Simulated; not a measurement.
## Collinear magnetic orders of NiO

A self-consistent run ends on one state, which hangs on the start. Several orders of NiO are therefore started and their energies compared.

Main program and level: unnamed code; LDA with U = 6 eV on Ni d; plane-wave spin-polarised DFT, collinear, default PAW files, self-consistent single point.

### 1. Starting point

The structure is cubic, space group Fm-3m (No. 225). Conventional cell: a = 4.172 Å, b = 4.172 Å, c = 4.172 Å, α = 90.00°, β = 90.00°, γ = 90.00°. Ni has 6 O at 2.09 Å nearest. O has 6 Ni at 2.09 Å nearest. Farther neighbours and most contacts between anions are not listed.

### 2. Start 1: ferro +

A self-consistent run from these starting moments shows which magnetic state they lead to.

All moments start parallel, the simplest order.

input.yaml reads:

```yaml
crystal:
  lattice:
    - [0.0, 2.0859016414, 2.0859016414]
    - [2.0859016414, 0.0, 2.0859016414]
    - [2.0859016414, 2.0859016414, 0.0]
  atoms:
    - { symbol: Ni, position: [0.0, 0.0, 0.0], spin: 2.0 }
    - { symbol: O, position: [0.5, 0.5, 0.5] }
magnetization:
  spin_polarized: true
kpoints:
  mp_grid: { grid: [12, 12, 12] }
hamiltonian:
  xc: lda
  hubbard: { sites: [{ species: Ni, l: d, u_eff: 6.0 }] }
scf:
  occupations: { method: fermi_dirac, width: 0.1 }
checkpoint:
  write: ground.run
  compress: false
  write_wavefunctions: false
  write_every: 100000
```

Launch:

```sh
$ dft run input.yaml --threads 2 --pin off --max-ram 5120MiB --backend cpu --events-out ev --progress --plain --runs-dir out
```

Numbers of over 12 decimals in the logs are rounded to 6 here.

Log:

```text
Ni: projections on atomic orbitals take those of the free atom [Ne] 3s2 3p6 3d8 4s2, of charge +0.00 (hamiltonian.pseudopotentials.projection_atoms); the dataset's partial waves leave at most 1.6e-6 of an orbital's norm unspanned inside its sphere
O: projections on atomic orbitals take those of the free atom [He] 2s2 2p4, of charge +0.00 (hamiltonian.pseudopotentials.projection_atoms); the dataset's partial waves leave at most 1.9e-8 of an orbital's norm unspanned inside its sphere
Engine: dft, aarch64-unknown-linux-gnu
Pseudopotentials: kind: paw
Pseudopotential: Ni, paw, valence charge 18, recommended cutoff 420 eV (normal), Ni.paw
Pseudopotential: O, paw, valence charge 6, recommended cutoff 420 eV (normal), O.paw
Functional definition: SPW92
  exchange = slater_x
  correlation = pw_c
Crystal: 2 atoms, lattice volume = 18.151 Å³
Basis set: ecut = 420 eV, 339 PW (Γ)
Bands: 17, of which v1, the nominal top of the filled ones, is band 12 counted from 1 (11 counted from 0)
Symmetry: 48 space group operations
Space group: Fm-3m (ITA 225), of the structure as read, at distance tolerance 2.6e-5 Å
Magnetic group: BNS 225.116 (UNI 1618), of the structure as read, at distance tolerance 2.6e-5 Å
k-points: 72 of 1728
Non-local potential: Ni, projectors of the file, l = 0: 3, l = 1: 2, l = 2: 3, l = 3: 1
Non-local potential: O, projectors of the file, l = 0: 2, l = 1: 2, l = 2: 1
PAW form: soft (Blöchl's): semilocal exchange-correlation on the pseudo side does not see the compensation charge
PAW frozen core: Ni, regenerated for the run's functional, and the local potential with it (the file was generated under x = pbe(κ = 0.804, μ = 0.219515), c = pbe(β = 0.066725))
PAW frozen core: O, regenerated for the run's functional, and the local potential with it (the file was generated under x = pbe(κ = 0.804, μ = 0.219515), c = pbe(β = 0.066725))
PAW one-centre angular grid: Ni, 590 points (default); XC on 64 Gauss nodes
PAW one-centre angular grid: O, 110 points (default); XC on 64 Gauss nodes
Initial density: superposition of atomic densities (chi_scale 0.1, normalization cell, long waves kept (reshape's long-wave potential 0.00 eV rms))
Starting moments: Σ|m| = 2 μB on 1 of 2 sites
Initial wavefunctions: pseudopotential atomic-orbital guess
Functional: x = slater, c = lda
SCF iter   1: F=—  HF=-6327.417113 eV  |F-HF|=—  |Δ(HF+E_count)|=         —  Δρ=3.99e-1 (↑1.10e-1 ↓3.99e-1)  dr2=3.25e1  dr2_m=4.86e0  M=0.558 μB ∫|m|=0.560 μB  β_m=0.30  ethr=3.10e-3  ⟨swp⟩=5.5  Hψ=10513  notcnv=0
preconditioner: auto → none  [metal: Δε(μ)=0.026 eV  Ē_g=16.408 eV  σ=0.100 eV  W_gap=0.07  n_scr=8 (ndim 8)  ℏωp=34.9 eV  f_vac=0.000  D(μ)=1.56/eV (n_scr^D=14)  sad-step TF]
SCF iter   2: F=—  HF=-6324.076317 eV  |F-HF|=—  |Δ(HF+E_count)|=    3.34e0  Δρ=7.25e-2 (↑5.36e-2 ↓7.25e-2)  dr2=4.79e-1  dr2_m=2.34e-1  M=1.647 μB ∫|m|=1.648 μB  β_m=1.00  ethr=3.10e-3  ⟨swp⟩=3.3  Hψ=6846  notcnv=0
SCF iter   3: F=—  HF=-6324.447371 eV  |F-HF|=—  |Δ(HF+E_count)|=   3.71e-1  Δρ=4.37e-2 (↑3.16e-2 ↓4.37e-2)  dr2=1.78e-1  dr2_m=4.36e-2  M=1.785 μB ∫|m|=1.791 μB  β_m=1.00  ethr=1.99e-3  ⟨swp⟩=2.6  Hψ=5604  notcnv=0
SCF iter   4: F=—  HF=-6324.894059 eV  |F-HF|=—  |Δ(HF+E_count)|=   4.47e-1  Δρ=1.74e-2 (↑1.74e-2 ↓1.41e-2)  dr2=5.69e-2  dr2_m=1.41e-2  M=1.878 μB ∫|m|=1.883 μB  β_m=1.00  ethr=7.41e-4  ⟨swp⟩=2.5  Hψ=5955  notcnv=0
SCF iter   5: F=—  HF=-6325.214454 eV  |F-HF|=—  |Δ(HF+E_count)|=   3.20e-1  Δρ=3.31e-2 (↑8.66e-3 ↓3.31e-2)  dr2=1.26e-1  dr2_m=5.18e-2  M=1.989 μB ∫|m|=1.997 μB  β_m=1.00  ethr=2.37e-4  ⟨swp⟩=2.8  Hψ=4805  notcnv=0
SCF iter   6: F=—  HF=-6325.434878 eV  |F-HF|=—  |Δ(HF+E_count)|=   2.20e-1  Δρ=1.58e-2 (↑8.01e-3 ↓1.58e-2)  dr2=7.23e-2  dr2_m=2.64e-3  M=1.998 μB ∫|m|=2.005 μB  β_m=1.00  ethr=2.37e-4  ⟨swp⟩=2.0  Hψ=3762  notcnv=0
SCF iter   7: F=—  HF=-6325.566597 eV  |F-HF|=—  |Δ(HF+E_count)|=   1.32e-1  Δρ=4.93e-3 (↑3.25e-3 ↓4.93e-3)  dr2=8.58e-3  dr2_m=1.45e-4  M=1.998 μB ∫|m|=2.004 μB  β_m=0.30  ethr=2.37e-4  ⟨swp⟩=2.2  Hψ=4390  notcnv=0  defer=4
Mixer restart at iter 7: flushing history
spin-set hold released at iteration 7 (site moments contracting): the magnetisation degrees of freedom join the quasi-Newton model from the next iteration; the mixer history was flushed
SCF iter   8: F=—  HF=-6325.650715 eV  |F-HF|=—  |Δ(HF+E_count)|=   8.41e-2  Δρ=6.09e-3 (↑1.54e-3 ↓6.09e-3)  dr2=5.53e-3  dr2_m=1.89e-3  M=2.000 μB ∫|m|=2.007 μB  β_m=0.65  ethr=3.58e-5  ⟨swp⟩=1.8  Hψ=3684  notcnv=0  defer=4
SCF iter   9: F=—  HF=-6325.750479 eV  |F-HF|=—  |Δ(HF+E_count)|=   9.98e-2  Δρ=1.01e-2 (↑1.01e-2 ↓6.62e-3)  dr2=3.27e-2  dr2_m=5.33e-4  M=2.000 μB ∫|m|=2.006 μB  β_m=0.66  ethr=2.30e-5  ⟨swp⟩=2.0  Hψ=4888  notcnv=0  defer=4
SCF iter  10: F=—  HF=-6325.759651 eV  |F-HF|=—  |Δ(HF+E_count)|=   9.17e-3  Δρ=6.27e-3 (↑1.24e-3 ↓6.27e-3)  dr2=5.20e-3  dr2_m=1.64e-3  M=2.000 μB ∫|m|=2.007 μB  β_m=0.72  ethr=2.30e-5  ⟨swp⟩=2.0  Hψ=5926  notcnv=0  defer=14
SCF iter  11: F=—  HF=-6325.759187 eV  |F-HF|=—  |Δ(HF+E_count)|=   4.64e-4  Δρ=2.70e-3 (↑1.49e-3 ↓2.70e-3)  dr2=1.71e-3  dr2_m=2.83e-4  M=2.000 μB ∫|m|=2.007 μB  β_m=0.60  ethr=2.17e-5  ⟨swp⟩=2.1  Hψ=3752  notcnv=0  defer=14
SCF iter  12: F=—  HF=-6325.758757 eV  |F-HF|=—  |Δ(HF+E_count)|=   4.30e-4  Δρ=8.63e-4 (↑1.72e-4 ↓8.63e-4)  dr2=7.28e-5  dr2_m=4.43e-5  M=2.000 μB ∫|m|=2.007 μB  β_m=0.74  ethr=7.13e-6  ⟨swp⟩=2.4  Hψ=3405  notcnv=0  defer=14
SCF iter  13: F=—  HF=-6325.758760 eV  |F-HF|=—  |Δ(HF+E_count)|=   2.45e-6  Δρ=6.21e-5 (↑4.14e-5 ↓6.21e-5)  dr2=2.77e-7  dr2_m=3.83e-7  M=2.000 μB ∫|m|=2.006 μB  β_m=0.87  ethr=3.04e-7  ⟨swp⟩=1.8  Hψ=3220  notcnv=0  defer=14
iter 14 met the thresholds in force, and the SCF goes on: an eigenvalue changes by 0.57 meV, over its tolerance of 0.50 meV (output.eigenvalues, Limitations)
SCF iter  14: F=-6325.758760 eV  HF=-6325.758760 eV  |F-HF|=8.64e-9  |Δ(HF+E_count)|=   1.38e-7  Δρ=9.44e-6 (↑4.69e-6 ↓9.44e-6)  dr2=1.07e-8  dr2_m=5.80e-9  M=2.000 μB ∫|m|=2.006 μB  β_m=0.93  ethr=4.17e-10  ⟨swp⟩=2.7  Hψ=5094  notcnv=0
SCF iter  15: F=-6325.758760 eV  HF=-6325.758760 eV  |F-HF|=6.91e-11  |Δ(HF+E_count)|=  6.68e-10  Δρ=6.17e-7 (↑6.17e-7 ↓5.43e-7)  dr2=6.43e-11  dr2_m=2.82e-11  M=2.000 μB ∫|m|=2.006 μB  ethr=4.47e-11  ⟨swp⟩=1.1  Hψ=6491  notcnv=0
SCF 1 converged in 15 iterations: F = -6325.758760 eV  dr2 = 6.43e-11
  greatest PAW one-centre occupation: 1.003 electrons in one spin orbital (limit 2), on the Ni atom at site 0 (counted from 0), in its partial waves of l = 1
Symmetry: 8 space group operations
k-points: 242 of 1728
Initial density: read from a saved state, or passed on in memory by an earlier SCF of this step, an earlier step, the calling program or the single point that the run made first
Starting moments: Σ|m| = 2 μB on 1 of 2 sites; this step starts from the density that it was given
Initial wavefunctions: those read from a saved state, or passed on in memory by an earlier step or the calling program
iter 1 solved again at ethr=1.00e-12 eV; its pass at ethr=4.17e-6 eV (dr2=6.41e-11 eV) is discarded
SCF iter   1: F=—  HF=-6325.758760 eV  |F-HF|=—  |Δ(HF+E_count)|=         —  Δρ=6.11e-7 (↑6.11e-7 ↓5.48e-7)  dr2=6.42e-11  dr2_m=2.79e-11  M=2.000 μB ∫|m|=2.006 μB  ethr=1.00e-12  ⟨swp⟩=1.0  Hψ=48059  notcnv=0
preconditioner: auto → none  [insulator: Δε(μ)=1.462 eV  Ē_g=16.181 eV  σ=0.100 eV  W_gap=1.00  n_scr=8 (ndim 8)  ℏωp=34.9 eV  f_vac=0.000  D(μ)=0.00/eV (n_scr^D=0)  ε∞_Penn≈5.6]
an SCF along what the orbitals of the run's state read of its open shells (or to have them read: on a GPU, or by another smearing), with 40 of the crystal's symmetry operations given up (242 k-points in place of 72), reached no lower state that the run goes on to. This is no proof of a minimum
SCF converged after 15 iterations
an eigenvalue changed by more than its tolerance at an iteration that met the thresholds in force, so the SCF went on 1 time: the last check found none over its tolerance
Magnetization: 2.0000 μB (13.0000 up, 11.0000 down)
Absolute magnetization: 2.0053 μB (∫|ρ↑−ρ↓|, with the PAW one-centre terms)
Spin contamination: 0.0017 ħ² per cell (⟨S²⟩ above its minimum at these occupations)
Per-site moments (μB) at R_I (Å): [(1.681245, 0.860434), (0.245677, 0.860434)]
Free energy (F): -6325.758760 eV
Harris-Foulkes:  -6325.758760 eV  (|F-HF|=6.91e-11)
Internal energy: -6325.758733 eV  (E = F + TS)
E sigma→0 (E₀):  -6325.758747 eV
Entropy (-TS):   -0.000027 eV (-0.013 meV/atom)
Fermi energy:    14.208041 eV
--- Per-component energies (eV) ---
  E_band       = -359.525684
  E_kinetic    = 449.844819
  E_local      = -3983.105607  (includes V_loc(G=0)·N_el)
  E_nonlocal   = 694.283292
  E_hartree    = 1631.957506
  E_xc         = -154.540833
  E_vxc        = -199.403822  (∫ρ·V_xc dr)
  E_hubbard    = 0.852578  (on-site DFT+U / exact-exchange correction)
  E_vhub       = -23.168368  (the Hubbard potential's part of the band-sum identity)
  E_paw        = -1710.785788  (= ΣΔE_a)
  E_vpaw       = -561.894643  (= ΣTr[D̂ρ^β])
  E_aug_tail   = 0.003168  (compensation charges beyond the density's cutoff)
  E_ewald      = -3254.798910
  E_core_change = 0.531042  (= ΣΔE_core)
  E_smearing   = -0.000027  (= −TS)
  E_closure    = 0.000000  (closes the sum)
  Σ components = -6325.758760   (vs F -6325.758760, Δ=0.00e0)
Occupation matrices written to <dir>
```

Run time: 7 s. Hardware: 2 threads of Arm Neoverse V1, shared host; peak memory 0.51 GiB.

The column dr2 measures how far the density is from self-consistency, as an energy; F and HF (Harris–Foulkes) agree once it is small.

Site moment by atom:

| atom | site moment (μB) |
| --- | --- |
| Ni1 | 1.68 |
| O2 | 0.25 |

The run ends ferromagnetic, with moments up to 1.68 μB.

### 3. Start 2: antiferro q=(0,1/2,1/2) +−

Wavevectors q are in fractions of the reciprocal vectors of the first cell as typed.

Now an order with opposed moments, at the same cutoff and smearing.

The shells start from the occupation matrices of the lowest run so far, in the hope that the orders share one orbital state.

This order needs a doubled cell of 4 atoms.

input.yaml reads:

```yaml
crystal:
  lattice:
    - [0.0, 2.0859016414, 2.0859016414]
    - [4.1718032828, 0.0, 4.1718032828]
    - [4.1718032828, 2.0859016414, 2.0859016414]
  atoms:
    - { symbol: Ni, position: [0.0, 0.0, 0.0], spin: 2.0 }
    - { symbol: Ni, position: [0.0, 0.5, 0.0], spin: -2.0 }
    - { symbol: O, position: [0.5, 0.0, 0.5] }
    - { symbol: O, position: [0.5, 0.5, 0.5] }
magnetization:
  spin_polarized: true
kpoints:
  mp_grid: { grid: [12, 6, 12] }
hamiltonian:
  xc: lda
  hubbard:
    occupation_matrices:
      a0_more:
        matrix:
          - [0.9973, 0.0, 0.0, 0.0, 0.0]
          - [0.0, 0.998, 0.0, 0.0, 0.0]
          - [0.0, 0.0, 0.998, 0.0, 0.0]
          - [0.0, 0.0, 0.0, 0.9973, 0.0]
          - [0.0, 0.0, 0.0, 0.0, 0.998]
      a0_less:
        matrix:
          - [0.156, 0.0, 0.0, 0.0, 0.0]
          - [0.0, 0.9963, 0.0, 0.0, 0.0]
          - [0.0, 0.0, 0.9963, 0.0, 0.0]
          - [0.0, 0.0, 0.0, 0.156, 0.0]
          - [0.0, 0.0, 0.0, 0.0, 0.9963]
    sites:
      - { site: 0, l: d, u_eff: 6.0, starting_ns: [{ spin: up, occupation_matrix: a0_more }, { spin: down, occupation_matrix: a0_less }] }
      - { site: 1, l: d, u_eff: 6.0, starting_ns: [{ spin: up, occupation_matrix: a0_less }, { spin: down, occupation_matrix: a0_more }] }
scf:
  occupations: { method: fermi_dirac, width: 0.1 }
  lower_state_search: "off"
checkpoint:
  write: ground.run
  compress: false
  write_wavefunctions: false
  write_every: 100000
```

Log:

```text
basis.fft_grid_basis auto: the FFT boxes are laid along the combinations [[1, 0, 0], [0, 1, -1], [-1, 0, 1]] of the cell's own vectors, 2.950, 2.950 and 4.172 Å long. The dense box has 20×20×30 points. Along the cell's own vectors, as sized, it would have 20×40×36, 2.40 times as many. basis.fft_grid_basis: typed keeps the cell's own vectors: state it where this run's energies or levels are differenced outside the engine with another run's, or held beside a run that keeps those vectors.
[...]
Crystal: 4 atoms, lattice volume = 36.303 Å³
Basis set: ecut = 420 eV, 681 PW (Γ), FFT grids on a1, a2−a3, −a1+a3
Bands: 32, of which v1, the nominal top of the filled ones, is band 24 counted from 1 (23 counted from 0)
Symmetry: 16 space group operations
[...]
k-points: 100 of 864
[...]
Starting moments: Σ|m| = 4 μB on 2 of 4 sites
Starting magnetic order: antiferromagnet; a translation exchanges its spin sublattices: spin-degenerate at every k-point
[...]
SCF iter   1: F=—  HF=-12654.047449 eV  |F-HF|=—  |Δ(HF+E_count)|=         —  Δρ=1.84e-1 (↑1.84e-1 ↓1.84e-1)  dr2=2.75e1  dr2_m=2.86e0  M=0.000 μB ∫|m|=2.266 μB  β_m=0.30  ethr=3.10e-3  ⟨swp⟩=5.0  Hψ=11102  notcnv=0  defer=112
[...]
spin=Collinear: Kerker preconditioning applied to the charge; magnetization (m = ρ↑ − ρ↓) channel mixes plain (no charge-response kernel on spin).
SCF iter   2: F=—  HF=-12651.327379 eV  |F-HF|=—  |Δ(HF+E_count)|=    2.72e0  Δρ=6.80e-2 (↑6.80e-2 ↓6.80e-2)  dr2=7.62e-1  dr2_m=7.87e-1  M=0.000 μB ∫|m|=3.751 μB  β_m=1.00  ethr=3.10e-3  ⟨swp⟩=3.5  Hψ=7605  notcnv=0  defer=166
[...]
SCF iter  13: F=-12651.481788 eV  HF=-12651.481788 eV  |F-HF|=1.81e-9  |Δ(HF+E_count)|=   1.35e-6  Δρ=2.81e-6 (↑2.81e-6 ↓2.81e-6)  dr2=6.32e-10  dr2_m=2.25e-9  M=0.000 μB ∫|m|=3.772 μB  ethr=2.08e-10  ⟨swp⟩=2.0  Hψ=9675  notcnv=0
SCF 1 converged in 13 iterations: F = -12651.481788 eV  dr2 = 6.32e-10
[...]
SCF converged after 13 iterations
Magnetization: 0.0000 μB (24.0000 up, 24.0000 down)
Absolute magnetization: 3.7810 μB (∫|ρ↑−ρ↓|, with the PAW one-centre terms)
[...]
Per-site moments (μB) at R_I (Å): [(1.692373, 0.860434), (-1.692373, 0.860434), (-0.083876, 0.860434), (0.083876, 0.860434)]
Free energy (F): -12651.481788 eV
[...]
Internal energy: -12651.481737 eV  (E = F + TS)
E sigma→0 (E₀):  -12651.481762 eV
Entropy (-TS):   -0.000051 eV (-0.013 meV/atom)
Fermi energy:    14.334554 eV
[...]
--- Specified on-site occupations, and those of the state reported ---
  electrons in the specified blocks: 16.5790 specified, 16.5634 found
  site 0 (l=d) ↓: largest change of an orbital's occupation 0.0062; electrons 3.3009 specified, 3.2921 found; spectral distance 0.0072
  site 1 (l=d) ↑: largest change of an orbital's occupation 0.0062; electrons 3.3009 specified, 3.2921 found; spectral distance 0.0072
[...]
Occupation matrices written to <dir>
```

Wall time 5.4 s (2 threads); peak memory 0.44 GiB.

Site moment by atom:

| atom | site moment (μB) |
| --- | --- |
| Ni1 | 1.69 |
| Ni2 | -1.69 |
| O3 | -0.08 |
| O4 | 0.08 |

The run ends antiferromagnetic, with moments up to 1.69 μB, 8.93 meV an atom above the first run in free energy.

### 4. Run 3 (antiferro q=(0,0,1/2) +−)

A self-consistent run from these starting moments shows which magnetic state they lead to.

To compare like with like, the orbital state of the lowest run so far is carried over.

The cell is doubled to 4 atoms to hold this order.

This run holds the same structure in another cell (b 5.900 → 2.950 Å, c 5.109 → 5.900 Å, α 30.0 → 60.0°, β 54.7 → 60.0°).

input.yaml, the sections that differ from step 3:

```yaml
crystal:
  lattice:
    - [0.0, 2.0859016414, 2.0859016414]
    - [2.0859016414, 0.0, 2.0859016414]
    - [4.1718032828, 4.1718032828, 0.0]
  atoms:
    - { symbol: Ni, position: [0.0, 0.0, 0.0], spin: 2.0 }
    - { symbol: Ni, position: [0.0, 0.0, 0.5], spin: -2.0 }
    - { symbol: O, position: [0.5, 0.5, 0.25] }
    - { symbol: O, position: [0.5, 0.5, 0.75] }
kpoints:
  mp_grid: { grid: [12, 12, 6] }
# magnetization, hamiltonian, scf, checkpoint: as in step 3
```

Log:

```text
[...]
Crystal: 4 atoms, lattice volume = 36.303 Å³
Basis set: ecut = 420 eV, 683 PW (Γ)
Bands: 32, of which v1, the nominal top of the filled ones, is band 24 counted from 1 (23 counted from 0)
Symmetry: 12 space group operations
[...]
k-points: 98 of 864
[...]
Starting moments: Σ|m| = 4 μB on 2 of 4 sites
[...]
Free energy (F): -12651.782443 eV
[...]
Internal energy: -12651.782443 eV  (E = F + TS)
E sigma→0 (E₀):  -12651.782443 eV
Entropy (-TS):   -0.000000 eV (-0.000 meV/atom)
Fermi energy:    14.085471 eV
[...]
--- Specified on-site occupations, and those of the state reported ---
  electrons in the specified blocks: 16.5790 specified, 16.6631 found
[...]
Occupation matrices written to <dir>
[key lines of the parts left out:]
SCF converged after 12 iterations
Magnetization: 0.0000 μB (24.0000 up, 24.0000 down)
```

Run time: 5.4 s. Hardware: 2 threads; peak memory 0.44 GiB.

Site moment by atom:

| atom | site moment (μB) |
| --- | --- |
| Ni1 | 1.61 |
| Ni2 | -1.61 |
| O3 | 0.00 |
| O4 | 0.00 |

The run ends antiferromagnetic, with moments up to 1.61 μB, 66.2 meV an atom below the first run in free energy.

(Continued in part 2 of 2.)

[Logs and program files are shortened in this print: banners, set-up blocks, solver, clock and traceback lines can be left out without a mark of their own.]

[Logs are printed without paths, hosts, clocks, repeated set-up lines and the standing remarks that a program may print on its own settings, such as how far it seeks lower states.]

[Hosts, paths, dates, database ids (printed as entryN), source tags and the programs' standing remarks are cut or masked in the printed files.]

[Where a cell is said to come from a database of computed structures, the database is the Materials Project.]
